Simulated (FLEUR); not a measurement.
# CrTe2: which magnetic order is lowest

Aim: find out whether CrTe2 carries moments, and which collinear order costs least.

Main program and level: FLEUR MaX-R8.1; PBEsol; all-electron FLAPW, Dirac cores, scalar-relativistic bands.

### Step 1. The starting structure

It takes space group P-3m1 (No. 164, trigonal). The conventional cell has a = 3.863 Å, b = 3.863 Å, c = 6.200 Å, α = 90.00°, β = 90.00°, γ = 120.00°. Nearest to Cr lie 6 Te at 2.71 Å. Te has 3 Cr at 2.71 Å nearest. Farther neighbours and most contacts between anions are not listed.

As a file:

```
Cr Te
1.0
     3.86326    0.00000    0.00000
    -1.93163    3.34568    0.00000
     0.00000    0.00000    6.19955
Cr Te
1 2
Direct
  0.00000 0.00000 0.50000
  0.33333 0.66667 0.25212
  0.66667 0.33333 0.74788
```

The cell comes from a database of computed structures and need not be the stable phase.

### Step 2. Start 1: ferro +

The parallel start comes first: it shows whether parallel moments hold.

inpgen writes inp.xml from crystal.txt; cutoffs, mixing, functional, smearing and local orbitals are then set in the file. The k list default-1 (kpts.xml, not shown) is a Γ-centred 6×6×6 mesh; where the ranks do not divide the number of points, some are split in two of half the weight.

Input file inp.xml:

```
<?xml version="1.0" encoding="UTF-8" standalone="no"?>
<fleurInput fleurInputVersion="0.39">
   <comment>
      CrTe2
   </comment>
   <calculationSetup>
      <cutoffs Kmax="3.6" Gmax="10.8" GmaxXC="10.8" numbands="0"/>
      <scfLoop itmax="130" minDistance="0.00002" maxIterBroyd="15" imix="Anderson" alpha="0.05" precondParam="0.0" spinf="2.0" sdNocoIR="T"/>
      <coreElectrons ctail="T" frcor="F" kcrel="0" coretail_lmax="0"/>
      <xcFunctional name="PBEs" relativisticCorrections="F"/>
      <magnetism jspins="2"/>
      <soc l_soc="F" theta="0.0" phi="0.0" spav="F"/>
      <expertModes spex="0" secvar="F"/>
      <geometryOptimization l_f="F" forcealpha="1.0" forcemix="BFGS" epsdisp="0.00001" epsforce="0.00001"/>
      <ldaU l_linMix="F" mixParam="0.05" spinf="1.0"/>
   </calculationSetup>
   <cell>
      <bzIntegration valenceElectrons="46.0" mode="hist" fermiSmearingEnergy="0.00110248">
         <kPointListSelection listName="default-1"/>
         <xi:include xmlns:xi="http://www.w3.org/2001/XInclude" href="kpts.xml"> </xi:include>
      </bzIntegration>
      <xi:include xmlns:xi="http://www.w3.org/2001/XInclude" href="sym.xml"> </xi:include>
      <bulkLattice scale="1.0">
         <bravaisMatrix>
            <row-1>    7.3005025735801494     0.0000000000377945     0.0000000000000000</row-1>
            <row-2>   -3.6502512868184205     6.3224206891019152     0.0000000000000000</row-2>
            <row-3>    0.0000000000000000     0.0000000000000000    11.7154576659421856</row-3>
         </bravaisMatrix>
      </bulkLattice>
   </cell>
   <atomSpecies>
      <species name="Chromium (3.000" element="Cr" atomicNumber="24">
         <mtSphere radius="2.5" gridPoints="827" logIncrement="0.015"/>
         <atomicCutoffs lmax="10" lnonsphr="8"/>
         <electronConfig flipSpins="F">
            <coreConfig>(1s1/2) (2s1/2) (2p1/2) (2p3/2)</coreConfig>
            <valenceConfig>(3s1/2) (3p1/2) (3p3/2) (4s1/2) (3d3/2) (3d5/2)</valenceConfig>
            <stateOccupation state="(4s1/2)" spinUp="0.5" spinDown="0.5"/>
            <stateOccupation state="(3d3/2)" spinUp="1.0" spinDown="1.0"/>
            <stateOccupation state="(3d5/2)" spinUp="3.0" spinDown="0.0"/>
         </electronConfig>
         <energyParameters s="4" p="4" d="3" f="4"/>
         <lo type="SCLO" l="0" n="3" eDeriv="0"/>
         <lo type="SCLO" l="1" n="3" eDeriv="0"/>
      </species>
      <species name="Tellurium (Te)" element="Te" atomicNumber="52">
         <mtSphere radius="2.5" gridPoints="827" logIncrement="0.016"/>
         <atomicCutoffs lmax="10" lnonsphr="8"/>
         <electronConfig flipSpins="F">
            <coreConfig>(1s1/2) (2s1/2) (2p1/2) (2p3/2) (3s1/2) (3p1/2) (3p3/2) (4s1/2) (3d3/2) (3d5/2) (4p1/2) (4p3/2)</coreConfig>
            <valenceConfig>(5s1/2) (4d3/2) (4d5/2) (5p1/2) (5p3/2)</valenceConfig>
            <stateOccupation state="(5p1/2)" spinUp="0.666667" spinDown="0.666667"/>
            <stateOccupation state="(5p3/2)" spinUp="1.333333" spinDown="1.333333"/>
         </electronConfig>
         <energyParameters s="5" p="5" d="5" f="4"/>
         <lo type="SCLO" l="2" n="4" eDeriv="0"/>
      </species>
   </atomSpecies>
   <atomGroups>
      <atomGroup species="Chromium (3.000">
         <relPos label="                   1">.0000000000 .0000000000 1.000/2.000</relPos>
         <force calculate="T" relaxXYZ="TTT"/>
      </atomGroup>
      <atomGroup species="Tellurium (Te)">
         <relPos label="                   2">1.000/3.000 -1.000/3.000 .2521245300</relPos>
         <relPos label="                   3">-1.000/3.000 1.000/3.000 -.2521245300</relPos>
         <force calculate="T" relaxXYZ="TTT"/>
      </atomGroup>
   </atomGroups>
   <output dos="F" band="F" slice="F">
      <bandDOS minEnergy="-.5*Htr" maxEnergy="0.5*Htr" sigma="0.015" storeEVData="T"/>
      <plotting iplot="0" polar="F">
         <plot TwoD="T" vec1="  1.0  0.0  0.0" vec2="  0.0  1.0  0.0" vec3="  0.0  0.0  1.0" zero="  0.0  0.0  0.0" file="plot"/>
      </plotting>
      <moessbauerParams electricFieldGradient="F" isomerShift="F" coreHyperfine="F" valenceHyperfine="F"/>
   </output>
</fleurInput>
```

Input file crystal.txt:

```
CrTe2
&input film=F cartesian=F /
3.86325959013  0.00000000002  0.00000000000
-1.93162979508  3.34568094646  0.00000000000
0.00000000000  0.00000000000  6.19955321220
1.8897261246
1.0 1.0 1.0

3
24 0.00000000000  0.00000000000  0.50000000000 : 3.000
52 0.33333333333  0.66666666667  0.25212453000
52 0.66666666667  0.33333333333  0.74787547000

&kpt div1=6 div2=6 div3=6 gamma=T /
```

Run with:

```console
OMP_NUM_THREADS=1 inpgen -f crystal.txt > inpgen.log  # inp.xml is then edited as shown
OMP_NUM_THREADS=1 mpirun -n 4 fleur_MPI > fleur.log
```

The log of the run:

```text
Welcome to FLEUR        (www.flapw.de)
      MaX-Release 8.1          (www.max-centre.eu)

 ========== k-point set info ==========
 Selected k-point list: default-1
 k-point list type: mesh
 0 x 0 x 0
 Number of k points: 36

 ------------Calculation Setup---------------------------
 Number of MPI-tasks      :            4
 Number of PE/node        :            4
 Number of OMP-threads    :            1
 k-points in parallel     :            4
 pe's per k-point         :            1
 No of k-point loops      :            9
 Eigenvalue solver        :       lapack
 Number of basis functions:          476
 Approximate size of matrices (H+S) per k-point:         0.003 GB
 --------------------------------------------------------
 Iteration:     1   Distance:      19.73636287 me/bohr^3
 Iteration:     2   Distance:      11.69088737 me/bohr^3
 Iteration:     3   Distance:       5.53650904 me/bohr^3
 Iteration:     4   Distance:       4.87484004 me/bohr^3
 Iteration:     5   Distance:       3.75421933 me/bohr^3
 Iteration:     6   Distance:       1.38402019 me/bohr^3
 Iteration:     7   Distance:       0.70934670 me/bohr^3
 Iteration:     8   Distance:       0.41995904 me/bohr^3
 Iteration:     9   Distance:       0.36847309 me/bohr^3
 Iteration:    10   Distance:       0.07969532 me/bohr^3
 Iteration:    11   Distance:       0.09390785 me/bohr^3
 Iteration:    12   Distance:       0.02745261 me/bohr^3
 Iteration:    13   Distance:       0.01435280 me/bohr^3
 Iteration:    14   Distance:       0.00513833 me/bohr^3
 Iteration:    15   Distance:       0.00102039 me/bohr^3
 Iteration:    16   Distance:       0.00098336 me/bohr^3
 Iteration:    17   Distance:       0.00049659 me/bohr^3
 Iteration:    18   Distance:       0.00049265 me/bohr^3
 Iteration:    19   Distance:       0.00011474 me/bohr^3
 Iteration:    20   Distance:       0.00003045 me/bohr^3
 Iteration:    21   Distance:       0.00000985 me/bohr^3

 ********************************************************************
 Run finished successfully
 Stop message:
   all done
 ********************************************************************

--- out.xml (last complete iteration) ---
<iteration numberForCurrentRun="   21" overallNumber="   21">
         [... left out ...]
         <bandgap value="0.0170250665" units="eV"/>
         <sumValenceSingleParticleEnergies value="-33.3898804963" units="Htr"/>
         <FermiEnergy value="0.2269571957" units="Htr"/>
         <valenceDensity>
            <mtCharges spin="1">
               <mtCharge atomType="1" total="7.8607189" s="1.1858152" p="3.1845277" d="3.4752050" f="0.0124926"/>
               <mtCharge atomType="2" total="6.7380360" s="0.7341512" p="0.9820288" d="5.0108218" f="0.0089371"/>
            </mtCharges>
            <mtCharges spin="2">
               <mtCharge atomType="1" total="5.0619720" s="1.1409752" p="3.1629758" d="0.7405329" f="0.0140673"/>
               <mtCharge atomType="2" total="6.9138304" s="0.7353756" p="1.1725537" d="5.0013736" f="0.0037729"/>
            </mtCharges>
            <spinDependentCharge spin="1" total="24.2299119" interstitial="2.8931210" mtSpheres="21.3367910"/>
            <spinDependentCharge spin="2" total="21.7700881" interstitial="2.8804552" mtSpheres="18.8896329"/>
            <totalCharge value="46.0000000000"/>
         </valenceDensity>
         [... left out ...]
         <allElectronCharges>
            <spinDependentCharge spin="1" total="65.2299119" interstitial="2.8938046" mtSpheres="62.3361073"/>
            <spinDependentCharge spin="2" total="62.7700880" interstitial="2.8811451" mtSpheres="59.8889429"/>
            <totalCharge value="127.9999999740"/>
         </allElectronCharges>
         <magneticMomentsInMTSpheres units="muBohr">
            <globalMagMoment atomType="1" vec="0.00000   0.00000   2.79875"/>
            <localMagMoment atomType="1" vec="0.00000   0.00000   2.79875"/>
            <globalMagMoment atomType="2" vec="0.00000   0.00000  -0.17579"/>
            <localMagMoment atomType="2" vec="0.00000   0.00000  -0.17579"/>
         </magneticMomentsInMTSpheres>
         <moessbauerParams unitsHFF="kG" unitsIS="e/bohr^3" unitsEFG="Htr/bohr^2">
         </moessbauerParams>
         <totalEnergy value="   -14637.9034320579" units="Htr">
            <sumOfEigenvalues value="    -8862.2292469899">
               <coreElectrons value="-8828.8393664936"/>
               <valenceElectrons value="-33.3898804963"/>
            </sumOfEigenvalues>
            <densityCoulombPotentialIntegral value="-23774.7884916961"/>
            <densityEffectivePotentialIntegral value="-24292.9529300206"/>
            <chargeDenXCDenIntegral value="-394.2659138899"/>
            <FockExchangeEnergyValence value="0.0000000000"/>
            <FockExchangeEnergyCore value="0.0000000000"/>
            <atomTypeDependentContributions atomType="1">
               <electronNucleiInteractionDifferentMTs value="1249.9919064431"/>
               <MadelungTerm value="-7.7983708913"/>
            </atomTypeDependentContributions>
            <atomTypeDependentContributions atomType="2">
               <electronNucleiInteractionDifferentMTs value="16470.9766199947"/>
               <MadelungTerm value="-58.2000580216"/>
            </atomTypeDependentContributions>
            <tkbTimesEntropy value="0.0001965246"/>
            <freeEnergy value="-14637.9036285825"/>
            <extrapolationTo0K value="-14637.9035303202"/>
         </totalEnergy>
         <densityConvergence units="me/bohr^3">
            <chargeDensity spin="1" distance="0.0000069365"/>
            <chargeDensity spin="2" distance="0.0000043319"/>
            <overallChargeDensity distance="0.0000060644"/>
            <spinDensity distance="0.0000098480"/>
         </densityConvergence>
      </iteration>
```

Run time: 43 s. Hardware: 4 MPI ranks of Arm Neoverse V1, shared host; peak memory 0.28 GiB; 2.8 min of CPU time.

Spin moment in the muffin-tin sphere by atom:

| atom | spin moment in the muffin-tin sphere (μB) |
| --- | --- |
| Cr1 | 2.80 |
| Te2 | -0.18 |
| Te3 | -0.18 |

Numbers from this step:

```yaml
free_energy: -398317.6495 eV
program_s_band_gap_on_this_mesh_in_a_metal_only_a_level_spacing: 0.01703 eV
magnetization: 2.460 μB
final_state: ferromagnetic, with opposed induced moments
```

After 21 cycles the largest moment stands at 2.80 μB.

(Part 1 of 3 ends here.)

[Logs and program files are shortened in this print: banners, set-up blocks, solver, clock and traceback lines can be left out without a mark of their own.]

[Logs are printed without paths, hosts, clocks, repeated set-up lines and the standing remarks that a program may print on its own settings, such as how far it seeks lower states.]

[Hosts, paths, dates, database ids (printed as entryN), source tags and the programs' standing remarks are cut or masked in the printed files.]

[Where a cell is said to come from a database of computed structures, the database is the Materials Project.]
